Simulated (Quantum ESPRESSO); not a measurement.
## SrMoO3: parallel moments in the primitive cell

Aim: the moments that SrMoO3 holds when they start parallel.

Main program and level: Quantum ESPRESSO 7.5; PBE; plane waves with GBRV 1.5 PBE potentials, no spin-orbit coupling.

**1. The structure**

The structure is cubic, space group Pm-3m (No. 221). Conventional cell: a = 4.081 Å, b = 4.081 Å, c = 4.081 Å, α = 90.00°, β = 90.00°, γ = 90.00°. Nearest to Sr lie 12 O at 2.89 Å. Mo has 6 O at 2.04 Å nearest. O has 2 Mo at 2.04 Å and 4 Sr at 2.89 Å nearest. Farther neighbours and most contacts between anions are not listed.

The cell comes from Materials Project 2023-11-01, a database of computed structures, and need not be the stable phase.

**2. Start 1: ferro +**

The signs are those of the starting moments on the seeded atoms, the atoms that are given a moment.

The input, pw.in:

```
&CONTROL
  calculation = 'scf'
  prefix = 'pwscf'
  outdir = './tmp'
  pseudo_dir = './pseudo'
  disk_io = 'nowf'
  tprnfor = .true.
  tstress = .true.
/
&SYSTEM
  ibrav = 0
  celldm(1) = 8
  nat = 5
  ntyp = 3
  ecutwfc = 40
  ecutrho = 280
  nbnd = 31
  occupations = 'smearing'
  smearing = 'fd'
  degauss = 0.00999582
  nspin = 2
  starting_magnetization(1) = 0
  starting_magnetization(2) = 0.1429
  starting_magnetization(3) = 0
/
&ELECTRONS
  conv_thr = 1d-08
  electron_maxstep = 150
  mixing_beta = 0.3
/
ATOMIC_SPECIES
Sr     87.6200 sr_pbe_v1.uspp.F.UPF
Mo     95.9500 mo_pbe_v1.uspp.F.UPF
O      15.9990 o_pbe_v1.2.uspp.F.UPF
CELL_PARAMETERS alat
   0.9638970924874    0.0000000000000    0.0000000000000
   0.0000000000000    0.9638970924874    0.0000000000000
   0.0000000000000    0.0000000000000    0.9638970924874
ATOMIC_POSITIONS crystal
Sr      0.5000000000    0.5000000000    0.5000000000
Mo      0.0000000000    0.0000000000    0.0000000000
O       0.5000000000    0.0000000000    0.0000000000
O       0.0000000000    0.5000000000    0.0000000000
O       0.0000000000    0.0000000000    0.5000000000
K_POINTS automatic
6 6 6 0 0 0
```

On the command line:

```
OMP_NUM_THREADS=1 mpirun -n 2 pw.x -nk 2 -in pw.in > pw.out
```

What it wrote:

```text
Program PWSCF v.7.5 starts

     Message from routine setup:
     using ibrav=0 with symmetry is DISCOURAGED, use correct ibrav instead

     K-points division:     npool     =       2
     Subspace diagonalization in iterative solution of the eigenvalue problem:

     G-vector sticks info
     --------------------
     sticks:   dense  smooth     PW     G-vecs:    dense   smooth      PW
     Sum        1321     749    241                36257    15515    2721

     Using Slab Decomposition

     bravais-lattice index     =            0
     lattice parameter (alat)  =       8.0000  a.u.
     unit-cell volume          =     458.5239 (a.u.)^3
     number of atoms/cell      =            5
     number of atomic types    =            3
     number of electrons       =        42.00
     number of Kohn-Sham states=           31
     kinetic-energy cutoff     =      40.0000  Ry
     charge density cutoff     =     280.0000  Ry
     scf convergence threshold =      1.0E-08
     mixing beta               =       0.3000
     number of iterations used =            8  plain     mixing
     Exchange-correlation= SLA  PW   PBE  PBE
                           (   1   4   3   4   0   0   0)

     celldm(1)=   8.000000  celldm(2)=   0.000000  celldm(3)=   0.000000
     celldm(4)=   0.000000  celldm(5)=   0.000000  celldm(6)=   0.000000

     crystal axes: (cart. coord. in units of alat)
               a(1) = (   0.963897   0.000000   0.000000 )
               a(2) = (   0.000000   0.963897   0.000000 )
               a(3) = (   0.000000   0.000000   0.963897 )

     reciprocal axes: (cart. coord. in units 2 pi/alat)
               b(1) = (  1.037455  0.000000  0.000000 )
               b(2) = (  0.000000  1.037455  0.000000 )
               b(3) = (  0.000000  0.000000  1.037455 )

     PseudoPot. # 1 for Sr read from file:
     sr_pbe_v1.uspp.F.UPF
     Pseudo is Ultrasoft + core correction, Zval = 10.0
     Generated by new atomic code, or converted to UPF format
     Using radial grid of  883 points,  6 beta functions with:
                l(1) =   0
                l(2) =   0
                l(3) =   1
                l(4) =   1
                l(5) =   2
                l(6) =   2
     Q(r) pseudized with  6 coefficients,  rinner =    1.400   1.400   1.400
                                                       1.400   1.400

     PseudoPot. # 2 for Mo read from file:
     mo_pbe_v1.uspp.F.UPF
     Pseudo is Ultrasoft + core correction, Zval = 14.0
     Generated by new atomic code, or converted to UPF format
     Using radial grid of  889 points,  6 beta functions with:
                l(1) =   0
                l(2) =   0
                l(3) =   1
                l(4) =   1
                l(5) =   2
                l(6) =   2
     Q(r) pseudized with  6 coefficients,  rinner =    1.000   1.000   1.000
                                                       1.000   1.000

     PseudoPot. # 3 for O  read from file:
     o_pbe_v1.2.uspp.F.UPF
     Pseudo is Ultrasoft + core correction, Zval =  6.0
     Generated by new atomic code, or converted to UPF format
     Using radial grid of  737 points,  5 beta functions with:
                l(1) =   0
                l(2) =   0
                l(3) =   1
                l(4) =   1
                l(5) =   2
     Q(r) pseudized with  8 coefficients,  rinner =    0.900   0.900   0.900
                                                       0.900   0.900

     atomic species   valence    mass     pseudopotential
     Sr               10.00    87.62000     Sr( 1.00)
     Mo               14.00    95.95000     Mo( 1.00)
     O                 6.00    15.99900     O ( 1.00)

     Starting magnetic structure
     atomic species   magnetization
     Sr              0.000
     Mo              0.143
     O               0.000

     48 Sym. Ops., with inversion, found

   Cartesian axes

     site n.     atom                  positions (alat units)
         1        Sr     tau(   1) = (   0.4819485   0.4819485   0.4819485  )
         2        Mo     tau(   2) = (   0.0000000   0.0000000   0.0000000  )
         3        O      tau(   3) = (   0.4819485   0.0000000   0.0000000  )
         4        O      tau(   4) = (   0.0000000   0.4819485   0.0000000  )
         5        O      tau(   5) = (   0.0000000   0.0000000   0.4819485  )

     number of k points=    20  Fermi-Dirac smearing, width (Ry)=  0.0100
                       cart. coord. in units 2pi/alat
        k(    1) = (   0.0000000   0.0000000   0.0000000), wk =   0.0046296
        k(    2) = (   0.0000000   0.0000000   0.1729092), wk =   0.0277778
        k(    3) = (   0.0000000   0.0000000   0.3458184), wk =   0.0277778
        k(    4) = (   0.0000000   0.0000000  -0.5187276), wk =   0.0138889
        k(    5) = (   0.0000000   0.1729092   0.1729092), wk =   0.0555556
        [... 15 further k-points ...]

     Dense  grid:    36257 G-vectors     FFT dimensions: (  45,  45,  45)

     Smooth grid:    15515 G-vectors     FFT dimensions: (  32,  32,  32)

     Check: negative core charge=   -0.000002
     Generating pointlists ...
     new r_m :   0.2812 (alat units)  2.2492 (a.u.) for type    1
     new r_m :   0.1988 (alat units)  1.5904 (a.u.) for type    2
     new r_m :   0.1988 (alat units)  1.5904 (a.u.) for type    3

     Initial potential from superposition of free atoms

     starting charge      41.9653, renormalised to      42.0000

     negative rho (up, down):  3.160E-02 3.164E-02
     Starting wfcs are   38 randomized atomic wfcs

     Self-consistent Calculation

     iteration #  1     ecut=    40.00 Ry     beta= 0.30
     Davidson diagonalization with overlap
     ethr =  1.00E-02,  avg # of iterations =  2.0

     negative rho (up, down):  3.175E-02 3.179E-02

     total energy              =    -306.53435535 Ry
     estimated scf accuracy    <       1.45432025 Ry

     total magnetization       =     1.20 Bohr mag/cell
     absolute magnetization    =     1.23 Bohr mag/cell

     iteration #  2     ecut=    40.00 Ry     beta= 0.30
     Davidson diagonalization with overlap
     ethr =  3.46E-03,  avg # of iterations =  2.0

     negative rho (up, down):  3.199E-02 3.204E-02

     total energy              =    -306.80382804 Ry
     estimated scf accuracy    <       0.09723920 Ry

     total magnetization       =     0.81 Bohr mag/cell
     absolute magnetization    =     0.88 Bohr mag/cell

     iteration #  3     ecut=    40.00 Ry     beta= 0.30
     Davidson diagonalization with overlap
     ethr =  2.32E-04,  avg # of iterations =  2.5

     negative rho (up, down):  3.247E-02 3.255E-02

     total energy              =    -306.81339517 Ry
     estimated scf accuracy    <       0.02755714 Ry

     total magnetization       =     0.77 Bohr mag/cell
     absolute magnetization    =     0.82 Bohr mag/cell

     [... further iterations left out ...]

     iteration # 10     ecut=    40.00 Ry     beta= 0.30
     Davidson diagonalization with overlap
     ethr =  3.32E-08,  avg # of iterations =  3.3

     negative rho (up, down):  3.300E-02 3.300E-02

     total energy              =    -306.82012993 Ry
     estimated scf accuracy    <       0.00000423 Ry

     total magnetization       =     0.02 Bohr mag/cell
     absolute magnetization    =     0.02 Bohr mag/cell

     iteration # 11     ecut=    40.00 Ry     beta= 0.30
     Davidson diagonalization with overlap
     ethr =  1.01E-08,  avg # of iterations =  2.1

     negative rho (up, down):  3.300E-02 3.300E-02

     total energy              =    -306.82013745 Ry
     estimated scf accuracy    <       0.00000077 Ry

     total magnetization       =     0.05 Bohr mag/cell
     absolute magnetization    =     0.05 Bohr mag/cell

     iteration # 12     ecut=    40.00 Ry     beta= 0.30
     Davidson diagonalization with overlap
     ethr =  1.84E-09,  avg # of iterations =  3.0

     negative rho (up, down):  3.300E-02 3.300E-02

     total energy              =    -306.82014935 Ry
     estimated scf accuracy    <       0.00000012 Ry

     total magnetization       =     0.02 Bohr mag/cell
     absolute magnetization    =     0.02 Bohr mag/cell

     iteration # 13     ecut=    40.00 Ry     beta= 0.30
     Davidson diagonalization with overlap
     ethr =  2.83E-10,  avg # of iterations =  3.7

     negative rho (up, down):  3.300E-02 3.300E-02

     Magnetic moment per site  (integrated on atomic sphere of radius R)
     atom   1 (R=0.281)  charge=  7.7262  magn= -0.0000
     atom   2 (R=0.199)  charge=  9.3166  magn= -0.0037
     atom   3 (R=0.199)  charge=  5.5763  magn= -0.0003
     atom   4 (R=0.199)  charge=  5.5763  magn= -0.0003
     atom   5 (R=0.199)  charge=  5.5763  magn= -0.0003

     End of self-consistent calculation

     [... lines left out ...]
     the Fermi energy is    12.6225 ev

!    total energy              =    -306.82015739 Ry
     estimated scf accuracy    <          9.5E-09 Ry
     smearing contrib. (-TS)   =      -0.01150572 Ry
     internal energy E=F+TS    =    -306.80865167 Ry

     The total energy is F=E-TS. E is the sum of the following terms:
     one-electron contribution =     -84.90183595 Ry
     hartree contribution      =      65.11862131 Ry
     xc contribution           =     -59.47358647 Ry
     ewald contribution        =    -227.55185056 Ry

     total magnetization       =    -0.01 Bohr mag/cell
     absolute magnetization    =     0.01 Bohr mag/cell

     convergence has been achieved in  13 iterations

     negative rho (up, down):  3.300E-02 3.300E-02

     Forces acting on atoms (cartesian axes, Ry/au):

     atom    1 type  1   force =     0.00000000    0.00000000    0.00000000
     atom    2 type  2   force =     0.00000000    0.00000000    0.00000000
     atom    3 type  3   force =     0.00000000    0.00000000    0.00000000
     atom    4 type  3   force =     0.00000000    0.00000000    0.00000000
     atom    5 type  3   force =     0.00000000    0.00000000    0.00000000

     Total force =     0.000000     Total SCF correction =     0.000000

     Computing stress (Cartesian axis) and pressure

     negative rho (up, down):  3.300E-02 3.300E-02
          total   stress  (Ry/bohr**3)                   (kbar)     P=      -95.90
  -0.00065191   0.00000000   0.00000000          -95.90        0.00        0.00
   0.00000000  -0.00065191   0.00000000            0.00      -95.90        0.00
   0.00000000   0.00000000  -0.00065191            0.00        0.00      -95.90

=------------------------------------------------------------------------------=
   JOB DONE.
=------------------------------------------------------------------------------=
```

Elapsed: 24 s, on 2 MPI ranks of Arm Neoverse V2, shared host; peak memory 0.26 GiB; 47 s of CPU time.

Spin moment in the atom's sphere by atom:

| atom | spin moment in the atom's sphere (μB) |
| --- | --- |
| Sr1 | 0.0000 |
| Mo2 | -0.0037 |
| O3 | -0.0003 |
| O4 | -0.0003 |
| O5 | -0.0003 |

Read from the output:

- smearing term TS: 0.1565 eV
- pressure: -9.590 GPa
- magnetization: -0.007 μB
- absolute magnetization: 0.007 μB
- final state: non-magnetic

Valence density in the ac plane at fractional y = 0.000, with atoms of Mo and O within 0.2 Å of it. It is the smooth field of the valence electrons, not physical close to the nuclei.

Ten even steps from '_' (0.0 e/Å³) to '@' (6.7 e/Å³), each cell a mean:
```
==%%--....==%%@@++....::##++
##++::____::====::..__..==##
::..________....________..::
..________________________..
::..____________________....
**--..__________________::++
@@**..________________..==@@
@@++..________________..==%%
==::..__________________::==
....______________________..
..________________________..
==::..____........______::--
####::__..::++**--..__..++%%
::##==....==@@@@**::..::##==
```
Columns run along a (4.1 Å), rows up along c (4.1 Å). Atoms in or near the plane, at fractional coordinates: Mo at (0.00, 0.00), O at (0.50, 0.00), O at (0.00, 0.50).

(Part 1 of 2 ends here.)

[Logs and program files are shortened in this print: banners, set-up blocks, solver, clock and traceback lines can be left out without a mark of their own.]

[Logs are printed without paths, hosts, clocks, repeated set-up lines and the standing remarks that a program may print on its own settings, such as how far it seeks lower states.]

[Hosts, paths, dates, database ids (printed as entryN), source tags and the programs' standing remarks are cut or masked in the printed files.]

[Where a cell is said to come from a database of computed structures, the database is the Materials Project.]
